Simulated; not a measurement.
## Ge (Fd-3m, 2 atoms in the cell): free strain along [001] against strain, fitted and tested on a withheld row

System: Ge (Fd-3m, 2 atoms in the cell), 2 Ge in the cell. From the study “Ge (Fd-3m, 2 atoms in the cell): modes against biaxial strain in the (001) plane”.

Method: DFT PBEsol, scalar-relativistic, plane waves, PAW; PAW set soft_1. Settings shared by all rows: cutoff 420 eV, Gaussian occupations. At strain (%) -4, 2, 3 and 4 the gap on the mesh is under 0.05 eV, where mesh and smearing no longer suit, so these members are left out. The PAW files were made for PBE; the program adapts parts of them to the functional of the run, but their partial waves stay those of PBE, an approximation that was not tested in this session. Only the zone centre was solved, so an instability at another wavevector cannot show here. The k mesh is shifted off Γ, so the gap on the mesh misses a band edge that lies there.

Stress is positive in compression; energies are extrapolated to zero smearing, and E0 is that at rest; members with a gap under 0.05 eV are left out; the edges not held and the atoms are relaxed in each cell; all runs use 12×12×12 k points and Gaussian smearing of 0.015 eV.

Computed values, one withheld:

| strain (%) | free strain along [001] (%) |
| --- | --- |
| -3 | 2.248 |
| -2 | ? |
| -1 | 0.750 |
| 0 | 0.000 |
| 1 | -0.761 |

Q: Choose a law, fit it, and give the withheld free strain along [001] (strain = -2 %).

**Law.** A free edge answers a strain in proportion at first, so a parabola holds the ratio and its change. In symbols, y = c0 + c1 x + c2 x², both in %, with free strain along [001] in %.

**Fit.** Least squares on 4 rows gives c0 = -0.0022545, c1 = -0.75592 and c2 = -0.0019773.

```
strain (%)  computed      fit  computed − fit
        -3     2.248   2.2477          0.0003
        -1     0.750   0.7517         -0.0017
         0     0.000  -0.0023          0.0023
         1    -0.761  -0.7602         -0.0008
```

At zero strain the ratio is −c1 = 0.756, which for a (001) plane of a cubic crystal is 2 C12/C11.

**Prediction.** At strain = -2 % the law predicts 1.5017 %. The computed value is 1.500 %, 0.0017 below the prediction (0.1 % of it). The row lies between fitted rows, so this is an interpolation.

Wall times in the study that this comes from, which may hold more runs than are used here (PBEsol, Ge, 2 atoms, cutoff 420 eV), all on 4 threads of Arm Neoverse V2, shared host:

| run | k-mesh | runs | wall time |
| --- | --- | --- | --- |
| cell relaxation | 14×14×14 | 1 | 4.3 s |
| cell relaxation | 12×12×12 | 5 | 6.1 to 19 s each |
| DFPT phonons | 12×12×12 | 5 | 18 to 48 s each |

[Logs are printed without paths, hosts, clocks, repeated set-up lines and the standing remarks that a program may print on its own settings, such as how far it seeks lower states.]

[Hosts, paths, dates, database ids (printed as entryN), source tags and the programs' standing remarks are cut or masked in the printed files.]
